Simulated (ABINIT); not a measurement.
# Quasiparticle gap of PtS2 (P-3m1) in ABINIT

Aim: the G0W0 gap of PtS2 (P-3m1) on PBE with spin-orbit coupling, step by step.

Program: ABINIT 10.8.3. Level of theory: PBE and many-body steps on it, plane waves. Results are calculated unless marked as measured.

Most raw output is cut from this account.

## 1. The starting structure

The structure is trigonal, space group P-3m1 (No. 164). Conventional cell: a = 3.549 Å, b = 3.549 Å, c = 5.597 Å, α = 90.00°, β = 90.00°, γ = 120.00°. Pt has 6 S at 2.39 Å nearest. Nearest to S lie 3 Pt at 2.39 Å. Farther neighbours and most contacts between anions are not listed.

The cell and positions are those that the Materials Project relaxed with its own functionals (PBE, PBE+U or r2SCAN), kept fixed.

## 2. Ground state

This step: ABINIT 10.8.3; DFT, PBE with spin-orbit coupling, plane waves, norm-conserving pseudopotentials.

The ground-state density comes first.

The input, run.abi:

```
acell 3*1.0 Angstrom
rprim 
  3.548742189349 0.000000000014 0.000000000000
  -1.774371094686 3.073300887451 0.000000000000
  0.000000000000 0.000000000000 5.597066540000
ntypat 2
znucl 78 16
natom 3
typat 1 2 2
xred 
  0.000000000000 0.000000000000 0.000000000000
  0.666666666667 0.333333333333 0.779664060000
  0.333333333333 0.666666666667 0.220335940000
pp_dirpath "pseudos"
pseudos "Pt.upf, S.upf"
ecut 38
nspinor 2
ngkpt 6 6 4
nshiftk 1
shiftk 0 0 0
kptopt 1
chksymbreak 0
nband 40
occopt 1
tolvrs 1e-10
nstep 60
prtwf 0
optforces 0
optstress 0
indata_prefix "in"
outdata_prefix "out"
tmpdata_prefix "tmp"
```

Run with:

```sh
$ OMP_NUM_THREADS=1 mpirun -n 8 abinit run.abi > log
```

It took 3.1 min on 8 MPI ranks of Arm Neoverse N1, shared host; peak memory 0.78 GiB.

This step gave:

```yaml
total_energy: -4161.3799 eV
gap: 1.297 eV
k_of_the_valence_top: -0.1667, 0, 0.25
k_of_the_conduction_bottom: 0.3333, 0.3333, 0
least_direct_gap: 1.627 eV
```

The gap is indirect, with the least direct gap 0.33 eV higher.

## 3. Bands along the symmetry lines

Levels along a band path, at the cheap level, show where the edges lie and whether the meshes to come will hold them.

The input, run.abi:

```
acell 3*1.0 Angstrom
rprim 
  3.548742189349 0.000000000014 0.000000000000
  -1.774371094686 3.073300887451 0.000000000000
  0.000000000000 0.000000000000 5.597066540000
ntypat 2
znucl 78 16
natom 3
typat 1 2 2
xred 
  0.000000000000 0.000000000000 0.000000000000
  0.666666666667 0.333333333333 0.779664060000
  0.333333333333 0.666666666667 0.220335940000
pp_dirpath "pseudos"
pseudos "Pt.upf, S.upf"
ecut 38
nspinor 2
iscf -2
irdden 1
kptopt 0
nkpt 39
kpt 
  0.00000000 0.00000000 0.00000000
  0.12500000 0.00000000 0.00000000
  0.25000000 0.00000000 0.00000000
  0.37500000 0.00000000 0.00000000
  0.50000000 0.00000000 0.00000000
  0.45833333 0.08333333 0.00000000
  0.41666666 0.16666666 0.00000000
  0.37500000 0.25000000 0.00000000
  0.33333333 0.33333333 0.00000000
  0.25000000 0.25000000 0.00000000
  0.16666666 0.16666666 0.00000000
  0.08333333 0.08333333 0.00000000
  0.00000000 0.00000000 0.00000000
  0.00000000 0.00000000 0.12500000
  0.00000000 0.00000000 0.25000000
  0.00000000 0.00000000 0.37500000
  0.00000000 0.00000000 0.50000000
  0.12500000 0.00000000 0.50000000
  0.25000000 0.00000000 0.50000000
  0.37500000 0.00000000 0.50000000
  0.50000000 0.00000000 0.50000000
  0.45833333 0.08333333 0.50000000
  0.41666666 0.16666666 0.50000000
  0.37500000 0.25000000 0.50000000
  0.33333333 0.33333333 0.50000000
  0.25000000 0.25000000 0.50000000
  0.16666666 0.16666666 0.50000000
  0.08333333 0.08333333 0.50000000
  0.00000000 0.00000000 0.50000000
  0.50000000 0.00000000 0.50000000
  0.50000000 0.00000000 0.37500000
  0.50000000 0.00000000 0.25000000
  0.50000000 0.00000000 0.12500000
  0.50000000 -0.00000000 0.00000000
  0.33333333 0.33333333 0.50000000
  0.33333333 0.33333333 0.37500000
  0.33333333 0.33333333 0.25000000
  0.33333333 0.33333333 0.12500000
  0.33333333 0.33333333 0.00000000
istwfk *1
nband 46
nbdbuf 6
tolwfr 1e-08
nstep 40
prtwf 0
prtvol 0
indata_prefix "in"
outdata_prefix "out"
tmpdata_prefix "tmp"
```

It took 2.3 min on 8 MPI ranks; peak memory 0.81 GiB.

Numbers from this step:

* gap: 1.309 eV
* k of the valence top: 0.0833, 0.0833, 0
* k of the conduction bottom: 0.25, 0.25, 0
* least direct gap: 1.677 eV

The gap is 1.309 eV, +0.012 eV from the run before at this level.

The electronic bands at the labelled points (eV, zero at the top of the highest filled band):

```
    point  band 27  band 28  band 29  band 30  band 31  band 32  band 33  band 34
        Γ    -0.54    -0.54    -0.13    -0.13     2.60     2.60     2.86     2.86
  halfway    -0.75    -0.75    -0.40    -0.40     1.76     1.76     2.49     2.49
        M    -2.28    -2.28    -1.78    -1.78     2.18     2.18     2.82     2.82
  halfway    -1.71    -1.71    -0.94    -0.94     1.80     1.80     2.03     2.03
        K    -1.10    -1.10    -0.88    -0.88     1.38     1.38     1.52     1.52
  halfway    -1.09    -1.09    -0.05    -0.05     1.63     1.63     2.19     2.19
        Γ    -0.54    -0.54    -0.13    -0.13     2.60     2.60     2.86     2.86
  halfway    -0.59    -0.59    -0.53    -0.53     2.71     2.71     2.97     2.97
        A    -0.81    -0.81    -0.63    -0.63     2.82     2.82     3.08     3.08
  halfway    -0.83    -0.83    -0.32    -0.32     1.39     1.39     2.33     2.33
        L    -1.90    -1.90    -1.34    -1.34     2.38     2.38     2.68     2.68
  halfway    -1.38    -1.38    -1.24    -1.24     2.02     2.02     2.60     2.60
        H    -1.35    -1.35    -1.14    -1.14     2.18     2.18     2.24     2.24
  halfway    -0.87    -0.87    -0.49    -0.49     1.54     1.54     1.93     1.93
        A    -0.81    -0.81    -0.63    -0.63     2.82     2.82     3.08     3.08
jump to L    -1.90    -1.90    -1.34    -1.34     2.38     2.38     2.68     2.68
  halfway    -1.99    -1.99    -1.62    -1.62     2.40     2.40     2.67     2.67
        M    -2.28    -2.28    -1.78    -1.78     2.18     2.18     2.82     2.82
jump to H    -1.35    -1.35    -1.14    -1.14     2.18     2.18     2.24     2.24
  halfway    -1.23    -1.23    -1.02    -1.02     1.77     1.77     1.87     1.87
        K    -1.10    -1.10    -0.88    -0.88     1.38     1.38     1.52     1.52
```

## 4. Empty states on the mesh, 3×3×2 mesh, 154 bands

The sums over transitions need many empty states on a uniform mesh; this step solves for them.

The input, run.abi:

```
acell 3*1.0 Angstrom
rprim 
  3.548742189349 0.000000000014 0.000000000000
  -1.774371094686 3.073300887451 0.000000000000
  0.000000000000 0.000000000000 5.597066540000
ntypat 2
znucl 78 16
natom 3
typat 1 2 2
xred 
  0.000000000000 0.000000000000 0.000000000000
  0.666666666667 0.333333333333 0.779664060000
  0.333333333333 0.666666666667 0.220335940000
pp_dirpath "pseudos"
pseudos "Pt.upf, S.upf"
ecut 38
nspinor 2
ngkpt 3 3 2
nshiftk 1
shiftk 0 0 0
kptopt 1
chksymbreak 0
iscf -2
irdden 1
istwfk *1
nband 154
nbdbuf 14
tolwfr 1e-09
nstep 60
prtvol 0
indata_prefix "in"
outdata_prefix "out"
tmpdata_prefix "tmp"
```

It took 3.5 min on 8 MPI ranks; peak memory 0.77 GiB; 28 min of CPU time.

Numbers from this step:

* gap: 1.512 eV
* k of the valence top: 0, 0, 0
* k of the conduction bottom: 0.3333, 0.3333, 0
* least direct gap: 2.260 eV
* k points computed: 6
* lowest point of the top converged band, above the valence top: 45.74 eV

On this mesh the gap is 1.512 eV. The earlier step found 1.297 eV, so this mesh misses an edge.

## 5. Screening, 3×3×2 mesh, 140 bands, screening to 119.7 eV

The RPA dielectric matrix is built and inverted for each q.

This step: RPA screening on PBE with spin-orbit coupling, plane waves, norm-conserving pseudopotentials.

Edit run.abi of step 4 so:

```diff
@@ -22,10 +22,11 @@
 chksymbreak 0
-iscf -2
-irdden 1
 istwfk *1
-nband 154
-nbdbuf 14
-tolwfr 1e-09
-nstep 60
-prtvol 0
+occopt 1
+irdwfk 1
+optdriver 3
+nband 140
+ecuteps 4.4
+inclvkb 0
+awtr 1
+symchi 1
 indata_prefix "in"
```

Elapsed: 89 s, on 8 MPI ranks; peak memory 2.3 GiB; 12 min of CPU time.

Numbers from this step:

| Property | Result |
| --- | --- |
| ε∞ with local fields, on this mesh, along the program's q direction | 9.543 |
| the same without local fields | 12.00 |
| plasma frequency | 26.03 eV |
| plane waves in the screening matrix | 183 |

Local fields lower ε∞ by 20 %. On a Γ-centred mesh this coarse the value itself is usually too large, while a short band sum pulls it down.

## 6. Self-energy, 3×3×2 mesh, 140 bands, screening to 119.7 eV

The self-energy is evaluated for the states that the input lists, and the levels follow from it, in one-shot runs by the linearised quasiparticle equation.

This step: G0W0 on PBE with spin-orbit coupling, plane waves, norm-conserving pseudopotentials.

Edit run.abi of step 5 so:

```diff
@@ -25,8 +25,17 @@
 irdwfk 1
-optdriver 3
+optdriver 4
 nband 140
+gwcalctyp 0
+ecutsigx 38
+symsigma 0
+nkptgw 2
+kptgw 
+  0.0000000000 0.0000000000 0.0000000000
+  0.3333333333 0.3333333333 0.0000000000
+bdgw 
+  27 34
+  27 34
 ecuteps 4.4
-inclvkb 0
-awtr 1
-symchi 1
+irdscr 1
+ppmodel 1
 indata_prefix "in"
```

Elapsed: 54 s, on 8 MPI ranks; peak memory 1.8 GiB; 7.1 min of CPU time.

Numbers from this step:

```yaml
g0w0_gap_on_the_points_computed: 2.569 eV
starting_gap_on_the_mesh: 1.512 eV
k_of_the_valence_top: 0, 0, 0
k_of_the_conduction_bottom: 0.3333, 0.3333, 0
z_at_the_valence_top: 0.782
z_at_the_conduction_bottom: 0.796
least_direct_g0w0_gap_on_the_computed_points: 2.962 eV
```

The gap on the mesh goes from 1.51 eV to 2.57 eV, a correction of +1.06 eV. The start differs from the 1.30 eV found before because the two sample other k points.

Limits: finite bands, cutoff and mesh; screening head approximate; d states lean on the start; coarse k mesh. v1 is the top filled band, c1 the lowest empty one. Levels before and after the correction, in eV, zero at the valence-band top of each column:

```
           conduction bottom  valence top
Kohn-Sham               1.51         0.00
     G0W0               2.57         0.00
```

```
                           level  energy (eV)
Kohn-Sham                   Γ v3       -0.409
Kohn-Sham                Γ v2-v1        0.000
Kohn-Sham                Γ c1-c2        2.739
Kohn-Sham                   Γ c3        2.999
Kohn-Sham     (0.333 0.333 0) v3       -0.962
Kohn-Sham  (0.333 0.333 0) v2-v1       -0.748
Kohn-Sham  (0.333 0.333 0) c1-c2        1.512
Kohn-Sham     (0.333 0.333 0) c3        1.658
     G0W0                   Γ v3       -0.444
     G0W0                Γ v2-v1        0.000
     G0W0                Γ c1-c2        3.835
     G0W0                   Γ c3        4.137
     G0W0     (0.333 0.333 0) v3       -0.746
     G0W0  (0.333 0.333 0) v2-v1       -0.393
     G0W0  (0.333 0.333 0) c1-c2        2.569
     G0W0     (0.333 0.333 0) c3        2.763
```

## 7. Where the time went

Times are wall times on 8 MPI ranks of Arm Neoverse N1, shared host, good to a factor of about two.

```
                          step     time  share  memory (GiB)
                  ground state  3.1 min   28 %          0.78
bands along the symmetry lines  2.3 min   21 %          0.81
      empty states on the mesh  3.5 min   31 %          0.77
                     screening     89 s   13 %           2.3
                   self-energy     54 s    8 %           1.8
```

## 8. Results

| Item | Value |
| --- | --- |
| PBE gap | 1.30 eV, indirect |
| G0W0 gap on the mesh | 2.57 eV |
| G0W0 gap over the zone (rigid shift) | 2.35 eV |
| GW settings | 3×3×2 mesh, 140 bands, screening to 119.7 eV, Godby-Needs plasmon pole |
| known limits | not at the basis limit; screening head approximate; d states lean on the start; coarse k mesh |

**Reading.** G0W0 moves the gap on the mesh from 1.51 eV to 2.57 eV (+1.06 eV), with Z of 0.78 and 0.80 at the edges. The mesh misses the band edges by 0.22 eV in all; a rigid shift gives 2.35 eV for the zone. Local fields lower the RPA ε∞ on this mesh from 12.00 to 9.54; a Γ-centred mesh this coarse tends to raise both, most where the direct gap is narrow, while a short band sum lowers them. Only 2 of the mesh's irreducible points were corrected, so a valley elsewhere could overtake. Bands and cutoff are finite, so the gap is not at the basis limit. The miss can reach some tenths of an eV and take either sign; the mesh is an error of its own. In the G0W0 run levels were corrected at 2 k points alone, so a gap called «on the mesh» is the least over those, and an edge elsewhere would be missed. A denser mesh or path gives a starting gap of 1.30 eV: the GW mesh misses a band edge, so its gaps are not the fundamental one. The 3×3×2 mesh is coarse for this cell, which bears on the long-range parts of exchange and screening. The long-wavelength limit of the screening leaves out the non-local commutator, which shifts ε∞. With d states at the gap, one-shot GW leans hard on its start.

[Paths, hosts, dates, memory and timing lines, banners, echoed tables and standing remarks are left out of the program output.]

[Logs are printed without paths, hosts, clocks, repeated set-up lines and the standing remarks that a program may print on its own settings, such as how far it seeks lower states.]

[Runs of the session that timed out or met a known fault of the program may be left out.]

[Hosts, paths, dates, database ids (printed as entryN), source tags and the programs' standing remarks are cut or masked in the printed files.]

[G0W0 gaps are taken among the corrected bands and points alone; a level outside them can change the order at an edge.]

[Where the unnamed code stands beside ABINIT at settings called matched, ABINIT's density can come from a denser mesh and the files from another edition; pairs whose starting gaps differed by over 0.03 eV were left out, so agreement reads better than it is.]
